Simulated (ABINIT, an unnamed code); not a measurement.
## Ca2H6Ru (Fm-3m): one start, several treatments of the self-energy

Aim: compare treatments of exchange, screening and correlation for the gap of Ca2H6Ru (Fm-3m).

Main program and level: ABINIT 10.8.3; LDA and many-body steps on it, plane waves.

### Step 1. The starting structure

Symmetry: Fm-3m, No. 225, cubic system. The conventional cell has a = 7.193 Å, b = 7.193 Å, c = 7.193 Å, α = 90.00°, β = 90.00°, γ = 90.00°. Nearest to Ca lie 12 H at 2.54 Å. Nearest to H lie 1 Ru at 1.71 Å and 4 H at 2.41 Å and 4 Ca at 2.54 Å. Ru has 6 H at 1.71 Å nearest. Farther neighbours are not listed.

The cell and positions are those that the Materials Project relaxed with its own functionals (PBE, PBE+U or r2SCAN), kept fixed.

### Step 2. Empty states on the mesh, 2×2×2 mesh, 188 bands

This step: ABINIT 10.8.3; DFT, LDA, plane waves, norm-conserving pseudopotentials.

The sums over transitions need many empty states on a uniform mesh; this step solves for them.

Contents of run.abi:

```
acell 3*1.0 Angstrom
rprim 
  -0.000000000000 3.596686060000 3.596686060000
  3.596686060000 -0.000000000000 3.596686060000
  3.596686060000 3.596686060000 -0.000000000000
ntypat 3
znucl 20 1 44
natom 9
typat 1 1 2 2 2 2 2 2 3
xred 
  0.750000000000 0.750000000000 0.750000000000
  0.250000000000 0.250000000000 0.250000000000
  0.762900690000 0.762900690000 0.237099310000
  0.237099310000 0.762900690000 0.237099310000
  0.762900690000 0.237099310000 0.237099310000
  0.237099310000 0.237099310000 0.762900690000
  0.762900690000 0.237099310000 0.762900690000
  0.237099310000 0.762900690000 0.762900690000
  0.000000000000 0.000000000000 0.000000000000
pp_dirpath "pseudos"
pseudos "Ca.upf, H.upf, Ru.upf"
ecut 40
ngkpt 2 2 2
nshiftk 1
shiftk 0 0 0
kptopt 1
chksymbreak 0
iscf -2
irdden 1
istwfk *1
nband 188
nbdbuf 16
tolwfr 1e-09
nstep 60
prtvol 0
indata_prefix "in"
outdata_prefix "out"
tmpdata_prefix "tmp"
```

Command:

```sh
$ OMP_NUM_THREADS=1 mpirun -n 4 abinit run.abi > log
```

Numbers of over 12 decimals in the logs are rounded to 6 here.

The program printed:

```text
.Version 10.8.3 of ABINIT. v10.8.2 released Aug 2026.

 Symmetries : space group Fm -3 m (#225); Bravais cF (face-center cubic)
[... echo of the input left out ...]
== DATASET  1 ==================================================================
-   mpi_nproc: 4, omp_nthreads: 1 (-1 if OMP is not activated)
-    --> not optimal distribution: autoparal keyword recommended in input file <--

--- !DatasetInfo
iteration_state: {dtset: 1, }
dimensions: {natom: 9, nkpt: 3, mband: 188, nsppol: 1, nspinor: 1, nspden: 1, mpw: 7640, }
cutoff_energies: {ecut:  40.0, pawecutdg:  -1.0, }
[...]
2.70449    2.70449    2.70449    2.73020    2.73020    2.73020    2.75708    2.75708
   2.75708    2.89034    2.89035    2.89039    2.91299    2.91306    2.91310    2.94544
   2.94654    2.94906    2.95587    2.97328
 prteigrs : prtvol=0 or 1, do not print more k-points.

== END DATASET(S) ==============================================================
================================================================================

 -outvars: echo values of variables after computation  --------
            nband         188
             nkpt           3
          spgroup         225
 [... the other variables as echoed above ...]

 Calculation completed.
```

Elapsed: 72 s, on 4 MPI ranks of Intel Xeon Platinum 8488C (Sapphire Rapids), shared host; peak memory 0.47 GiB; 4.8 min of CPU time.

This step gave:

- gap: 2.299 eV
- k of the valence top: 0.5, 0.5, 0
- k of the conduction bottom: 0.5, 0.5, 0
- least direct gap: 2.299 eV
- k points computed: 3
- lowest point of the top converged band, above the valence top: 69.9969 eV

On this mesh the gap is 2.299 eV.

The density comes from a self-consistent run that is not shown.

### Step 3. Screening, 2×2×2 mesh, 82 bands, screening to 114.3 eV

The RPA dielectric matrix is built and inverted for each q.

This step: RPA screening on LDA, plane waves, norm-conserving pseudopotentials.

Edit run.abi of step 2 so:

```diff
@@ -27,10 +27,11 @@
 chksymbreak 0
-iscf -2
-irdden 1
 istwfk *1
-nband 188
-nbdbuf 16
-tolwfr 1e-09
-nstep 60
-prtvol 0
+occopt 1
+irdwfk 1
+optdriver 3
+nband 82
+ecuteps 4.2
+inclvkb 2
+awtr 1
+symchi 1
 indata_prefix "in"
```

The program printed:

```text
.Version 10.8.3 of ABINIT. v10.8.2 released Aug 2026.

 Symmetries : space group Fm -3 m (#225); Bravais cF (face-center cubic)
[... echo of the input left out ...]
== DATASET  1 ==================================================================
-   mpi_nproc: 4, omp_nthreads: 1 (-1 if OMP is not activated)

--- !DatasetInfo
iteration_state: {dtset: 1, }
dimensions: {natom: 9, nkpt: 3, mband: 82, nsppol: 1, nspinor: 1, nspden: 1, mpw: 7640, }
cutoff_energies: {ecut:  40.0, pawecutdg:  -1.0, }
electrons: {nelect:   4.20000000E+01, charge:   0.00000000E+00, occopt:   1.00000000E+00, tsmear:   1.00000000E-02, }

 SCREENING: Calculation of the susceptibility and dielectric matrices

 Based on a program developped by R.W. Godby, V. Olevano, G. Onida, and L. Reining.
 Incorporated in ABINIT by V. Olevano, G.-M. Rignanese, and M. Torrent.
.Using double precision arithmetic ; gwpc =  8

[... cell and pseudopotentials left out ...]
--------------------------------------------------------------------------------

 ==== K-mesh for the wavefunctions ====
 Number of points in the irreducible wedge :     3
[... list of points left out ...]
 Together with 48 symmetry operations and time-reversal symmetry
 yields     8 points in the full Brillouin Zone.

 ==== Q-mesh for the screening function ====
 Number of points in the irreducible wedge :     3
[... list of points left out ...]
 Together with 48 symmetry operations and time-reversal symmetry
 yields     8 points in the full Brillouin Zone.

 setmesh: FFT mesh size selected  =    36x   36x   36
          total number of points  =        46656

 vcoul_init : cutoff-mode = AUXILIARY_FUNCTION
 q-points for optical limit:   1
     1)      0.000010    0.000020    0.000030

- screening: taking advantage of time-reversal symmetry
- Maximum band index for partially occupied states nbvw = 21
- Remaining bands to be divided among processors   nbcw = 61
- Number of bands treated by each node ~15

 Number of electrons calculated from density =   42.0000; Expected =   42.0000
 average of density, n =  0.066883
 r_s =    1.5283
 omega_plasma =   24.9467 [eV]

 calculating chi0 at frequencies [eV] :
  1    0.000000E+00    0.000000E+00
  2    0.000000E+00    2.494670E+01

--------------------------------------------------------------------------------
  q-point number  1        q = ( 0.000000, 0.000000, 0.000000) [r.l.u.]
--------------------------------------------------------------------------------
[... chi0 elements left out ...]
 For q-point:  0.000010 0.000020 0.000030
  dielectric constant =   5.0964
  dielectric constant without local fields =   6.1056

  Average fulfillment of the sum rule on Im[epsilon] for q-point    1 :     50.73  [%]
[... wings left out ...]
  q-point number  2        q = ( 0.500000, 0.000000, 0.000000) [r.l.u.]
--------------------------------------------------------------------------------
[... chi0 elements left out ...]
  Average fulfillment of the sum rule on Im[epsilon] for q-point    2 :     58.46  [%]

 [... 1 further q-points ...]
```

Elapsed: 11 s, on 4 MPI ranks; peak memory 0.95 GiB; 44 s of CPU time.

This step gave:

| Item | Value |
| --- | --- |
| ε∞ with local fields, on this mesh, along the program's q direction | 5.096 |
| the same without local fields | 6.106 |
| plasma frequency | 24.95 eV |
| plane waves in the screening matrix | 259 |

Local fields lower ε∞ by 17 %. On a Γ-centred mesh this coarse the value itself is usually too large, while a short band sum pulls it down.

### Step 4. G0W0, Godby-Needs plasmon pole

The self-energy is evaluated for the states that the input lists, and the levels follow from it, in one-shot runs by the linearised quasiparticle equation.

This step: G0W0 on LDA, plane waves, norm-conserving pseudopotentials.

Edit run.abi of step 3 so:

```diff
@@ -30,8 +30,17 @@
 irdwfk 1
-optdriver 3
+optdriver 4
 nband 82
+gwcalctyp 0
+ecutsigx 40
+symsigma 1
+nkptgw 2
+kptgw 
+  0.5000000000 0.5000000000 0.0000000000
+  0.0000000000 0.0000000000 0.0000000000
+bdgw 
+  20 23
+  19 23
 ecuteps 4.2
-inclvkb 2
-awtr 1
-symchi 1
+irdscr 1
+ppmodel 1
 indata_prefix "in"
```

The program printed:

```text
.Version 10.8.3 of ABINIT. v10.8.2 released Aug 2026.

 Symmetries : space group Fm -3 m (#225); Bravais cF (face-center cubic)
[... echo of the input left out ...]
== DATASET  1 ==================================================================
-   mpi_nproc: 4, omp_nthreads: 1 (-1 if OMP is not activated)

--- !DatasetInfo
iteration_state: {dtset: 1, }
dimensions: {natom: 9, nkpt: 3, mband: 82, nsppol: 1, nspinor: 1, nspden: 1, mpw: 7640, }
cutoff_energies: {ecut:  40.0, pawecutdg:  -1.0, }
electrons: {nelect:   4.20000000E+01, charge:   0.00000000E+00, occopt:   1.00000000E+00, tsmear:   1.00000000E-02, }

 SIGMA: Calculation of the GW corrections

 Based on a program developped by R.W. Godby, V. Olevano, G. Onida, and L. Reining.
 Incorporated in ABINIT by V. Olevano, G.-M. Rignanese, and M. Torrent.
.Using double precision arithmetic ; gwpc =  8

[... cell and pseudopotentials left out ...]
--------------------------------------------------------------------------------

 ==== K-mesh for the wavefunctions ====
 Number of points in the irreducible wedge :     3
[... list of points left out ...]
 Together with 48 symmetry operations and time-reversal symmetry
 yields     8 points in the full Brillouin Zone.

 ==== Q-mesh for screening function ====
 Number of points in the irreducible wedge :     3
[... list of points left out ...]
 Together with 48 symmetry operations and time-reversal symmetry
 yields     8 points in the full Brillouin Zone.

 vcoul_init : cutoff-mode = AUXILIARY_FUNCTION
 q-points for optical limit:   1
     1)      0.000010    0.000020    0.000030
 setmesh: FFT mesh size selected  =    60x   60x   60
          total number of points  =       216000

 Number of electrons calculated from density =   42.0000; Expected =   42.0000
 average of density, n =  0.066883
 r_s =    1.5283
 omega_plasma =   24.9467 [eV]

 === KS Band Gaps ===
  >>>> For spin  1
   Minimum direct gap =   2.2995 [eV], located at k-point      :   0.5000  0.5000  0.0000
   Fundamental gap    =   2.2995 [eV], Top of valence bands at :   0.5000  0.5000  0.0000
                                       Bottom of conduction at :   0.5000  0.5000  0.0000
 SIGMA fundamental parameters:
 PLASMON POLE MODEL  1
 number of plane-waves for SigmaX                 7631
 number of plane-waves for SigmaC and W            259
 number of plane-waves for wavefunctions          7631
 number of bands                                    82
 number of independent spin polarizations            1
 number of spinorial components                      1
 number of k-points in IBZ                           3
 number of q-points in IBZ                           3
 number of symmetry operations                      48
 number of k-points in BZ                            8
 number of q-points in BZ                            8
 number of frequencies for dSigma/dE                 9
 frequency step for dSigma/dE [eV]                0.25
 number of omega for Sigma on real axis              0
 max omega for Sigma on real axis  [eV]           0.00
 zcut for avoiding poles [eV]                     0.10

 EPSILON^-1 parameters (SCR file):
 dimension of the eps^-1 matrix on file            259
 dimension of the eps^-1 matrix used               259
 number of plane-waves for wavefunctions          7631
 number of bands                                    82
 number of q-points in IBZ                           3
 number of frequencies                               2
 number of real frequencies                          1
 number of imag frequencies                          1

 matrix elements of self-energy operator (all in [eV])

 Perturbative Calculation

--- !SelfEnergy_ee
iteration_state: {dtset: 1, }
kpoint     : [   0.500,    0.500,    0.000, ]
spin       : 1
KS_gap     :    2.300
QP_gap     :    3.533
Delta_QP_KS:    1.233
data: !SigmaeeData |
     Band     E0 <VxcDFT>   SigX SigC(E0)      Z dSigC/dE  Sig(E)    E-E0       E
       20   4.296 -18.712 -21.911   3.869   0.781  -0.281 -18.189   0.523   4.819
       21   4.296 -18.712 -21.911   3.869   0.781  -0.281 -18.189   0.523   4.819
       22   6.595 -15.238 -10.103  -2.984   0.816  -0.225 -13.482   1.756   8.351
       23   7.882 -12.575  -6.177  -3.826   0.826  -0.210 -10.449   2.126  10.008

--- !SelfEnergy_ee
iteration_state: {dtset: 1, }
kpoint     : [   0.000,    0.000,    0.000, ]
spin       : 1
KS_gap     :    4.198
QP_gap     :    6.061
Delta_QP_KS:    1.863
data: !SigmaeeData |
     Band     E0 <VxcDFT>   SigX SigC(E0)      Z dSigC/dE  Sig(E)    E-E0       E
       19   4.169 -18.325 -21.631   3.853   0.781  -0.281 -17.898   0.427   4.596
       20   4.169 -18.325 -21.631   3.853   0.781  -0.281 -17.898   0.427   4.596
       21   4.169 -18.325 -21.631   3.853   0.781  -0.281 -17.898   0.427   4.596
       22   8.367 -15.564  -8.951  -3.790   0.811  -0.233 -13.275   2.290  10.656
       23   8.367 -15.564  -8.951  -3.790   0.811  -0.233 -13.275   2.290  10.656

== END DATASET(S) ==============================================================
================================================================================

 -outvars: echo values of variables after computation  --------
           etotal      0.0000000000E+00
            nband          82
             nkpt           3
          spgroup         225
 [... the other variables as echoed above ...]

 Calculation completed.
```

Wall time 6.3 s (4 MPI ranks); peak memory 0.96 GiB; 24 s of CPU time.

Numbers from this step:

| Item | Value |
| --- | --- |
| G0W0 gap on the points computed | 3.532 eV |
| starting gap on the mesh | 2.299 eV |
| k of the valence top | 0.5, 0.5, 0 |
| k of the conduction bottom | 0.5, 0.5, 0 |
| Z at the valence top | 0.781 |
| Z at the conduction bottom | 0.816 |
| least direct G0W0 gap on the computed points | 3.532 eV |

The gap on the mesh goes from 2.30 eV to 3.53 eV, a correction of +1.23 eV.

### Step 5. G0W0, Hybertsen-Louie plasmon pole

Edit run.abi of step 4 so:

```diff
@@ -44,3 +44,3 @@
 irdscr 1
-ppmodel 1
+ppmodel 2
 indata_prefix "in"
```

The program printed:

```text
.Version 10.8.3 of ABINIT. v10.8.2 released Aug 2026.

 Symmetries : space group Fm -3 m (#225); Bravais cF (face-center cubic)
[... echo of the input left out ...]
== DATASET  1 ==================================================================
-   mpi_nproc: 4, omp_nthreads: 1 (-1 if OMP is not activated)

--- !DatasetInfo
iteration_state: {dtset: 1, }
dimensions: {natom: 9, nkpt: 3, mband: 82, nsppol: 1, nspinor: 1, nspden: 1, mpw: 7640, }
cutoff_energies: {ecut:  40.0, pawecutdg:  -1.0, }
electrons: {nelect:   4.20000000E+01, charge:   0.00000000E+00, occopt:   1.00000000E+00, tsmear:   1.00000000E-02, }

 SIGMA: Calculation of the GW corrections

 Based on a program developped by R.W. Godby, V. Olevano, G. Onida, and L. Reining.
 Incorporated in ABINIT by V. Olevano, G.-M. Rignanese, and M. Torrent.
.Using double precision arithmetic ; gwpc =  8

[... cell and pseudopotentials left out ...]
--------------------------------------------------------------------------------

 ==== K-mesh for the wavefunctions ====
 Number of points in the irreducible wedge :     3
[... list of points left out ...]
 Together with 48 symmetry operations and time-reversal symmetry
 yields     8 points in the full Brillouin Zone.

 ==== Q-mesh for screening function ====
 Number of points in the irreducible wedge :     3
[... list of points left out ...]
 Together with 48 symmetry operations and time-reversal symmetry
 yields     8 points in the full Brillouin Zone.

 vcoul_init : cutoff-mode = AUXILIARY_FUNCTION
 q-points for optical limit:   1
     1)      0.000010    0.000020    0.000030
 setmesh: FFT mesh size selected  =    60x   60x   60
          total number of points  =       216000

 Number of electrons calculated from density =   42.0000; Expected =   42.0000
[...]
number of omega for Sigma on real axis              0
 max omega for Sigma on real axis  [eV]           0.00
 zcut for avoiding poles [eV]                     0.10

 EPSILON^-1 parameters (SCR file):
 dimension of the eps^-1 matrix on file            259
 dimension of the eps^-1 matrix used               259
 number of plane-waves for wavefunctions          7631
 number of bands                                    82
 number of q-points in IBZ                           3
 number of frequencies                               2
 number of real frequencies                          1
 number of imag frequencies                          1

 matrix elements of self-energy operator (all in [eV])

 Perturbative Calculation

--- !SelfEnergy_ee
iteration_state: {dtset: 1, }
kpoint     : [   0.500,    0.500,    0.000, ]
spin       : 1
KS_gap     :    2.300
QP_gap     :    3.831
Delta_QP_KS:    1.532
data: !SigmaeeData |
     Band     E0 <VxcDFT>   SigX SigC(E0)      Z dSigC/dE  Sig(E)    E-E0       E
       20   4.296 -18.712 -21.911   3.633   0.849  -0.178 -18.343   0.369   4.664
       21   4.296 -18.712 -21.911   3.633   0.849  -0.178 -18.343   0.369   4.664
       22   6.595 -15.238 -10.103  -2.940   0.866  -0.155 -13.338   1.901   8.496
[...]
--- !SelfEnergy_ee
iteration_state: {dtset: 1, }
kpoint     : [   0.000,    0.000,    0.000, ]
spin       : 1
KS_gap     :    4.198
QP_gap     :    6.385
Delta_QP_KS:    2.187
data: !SigmaeeData |
     Band     E0 <VxcDFT>   SigX SigC(E0)      Z dSigC/dE  Sig(E)    E-E0       E
[...]
22   8.367 -15.564  -8.951  -3.777   0.864  -0.157 -13.113   2.451  10.818
       23   8.367 -15.564  -8.951  -3.777   0.864  -0.157 -13.113   2.451  10.818

== END DATASET(S) ==============================================================
================================================================================

 -outvars: echo values of variables after computation  --------
           etotal      0.0000000000E+00
            nband          82
             nkpt           3
          spgroup         225
 [... the other variables as echoed above ...]

 Calculation completed.
```

Run time: 6.4 s. Hardware: 4 MPI ranks; peak memory 0.92 GiB.

Numbers from this step:

* G0W0 gap on the points computed: 3.832 eV
* starting gap on the mesh: 2.299 eV
* k of the valence top: 0.5, 0.5, 0
* k of the conduction bottom: 0.5, 0.5, 0
* Z at the valence top: 0.849
* Z at the conduction bottom: 0.866
* least direct G0W0 gap on the computed points: 3.832 eV

Against G0W0 in ABINIT (2×2×2 mesh, 82 bands, screening to 114.3 eV, Godby-Needs plasmon pole), the gap moves by +0.300 eV.

### Step 6. G0W0, Engel-Farid plasmon pole

Edit run.abi of step 5 so:

```diff
@@ -44,3 +44,3 @@
 irdscr 1
-ppmodel 2
+ppmodel 4
 indata_prefix "in"
```

The program printed:

```text
.Version 10.8.3 of ABINIT. v10.8.2 released Aug 2026.

 Symmetries : space group Fm -3 m (#225); Bravais cF (face-center cubic)
[... echo of the input left out ...]
== DATASET  1 ==================================================================
-   mpi_nproc: 4, omp_nthreads: 1 (-1 if OMP is not activated)

--- !DatasetInfo
iteration_state: {dtset: 1, }
dimensions: {natom: 9, nkpt: 3, mband: 82, nsppol: 1, nspinor: 1, nspden: 1, mpw: 7640, }
cutoff_energies: {ecut:  40.0, pawecutdg:  -1.0, }
[...]
Band     E0 <VxcDFT>   SigX SigC(E0)      Z dSigC/dE  Sig(E)    E-E0       E
[...]
22   8.367 -15.564  -8.951  -3.717   0.822  -0.216 -13.183   2.381  10.747
       23   8.367 -15.564  -8.951  -3.717   0.822  -0.216 -13.183   2.381  10.747

== END DATASET(S) ==============================================================
================================================================================

 -outvars: echo values of variables after computation  --------
           etotal      0.0000000000E+00
            nband          82
             nkpt           3
          spgroup         225
 [... the other variables as echoed above ...]

 Calculation completed.
```

Run time: 5.4 s. Hardware: 4 MPI ranks; peak memory 0.92 GiB.

Numbers from this step:

```
G0W0 gap on the points computed              : 3.566 eV
starting gap on the mesh                     : 2.299 eV
k of the valence top                         : 0.5, 0.5, 0
k of the conduction bottom                   : 0.5, 0.5, 0
least direct G0W0 gap on the computed points : 3.566 eV
```

Against G0W0 in ABINIT (2×2×2 mesh, 82 bands, screening to 114.3 eV, Godby-Needs plasmon pole), the gap moves by +0.034 eV.

(Continued in part 2 of 2.)

[Paths, hosts, dates, memory and timing lines, banners, echoed tables and standing remarks are left out of the program output.]

[Logs are printed without paths, hosts, clocks, repeated set-up lines and the standing remarks that a program may print on its own settings, such as how far it seeks lower states.]

[Runs of the session that timed out or met a known fault of the program may be left out.]

[Hosts, paths, dates, database ids (printed as entryN), source tags and the programs' standing remarks are cut or masked in the printed files.]

[G0W0 gaps are taken among the corrected bands and points alone; a level outside them can change the order at an edge.]

[Where the unnamed code stands beside ABINIT at settings called matched, ABINIT's density can come from a denser mesh and the files from another edition; pairs whose starting gaps differed by over 0.03 eV were left out, so agreement reads better than it is.]
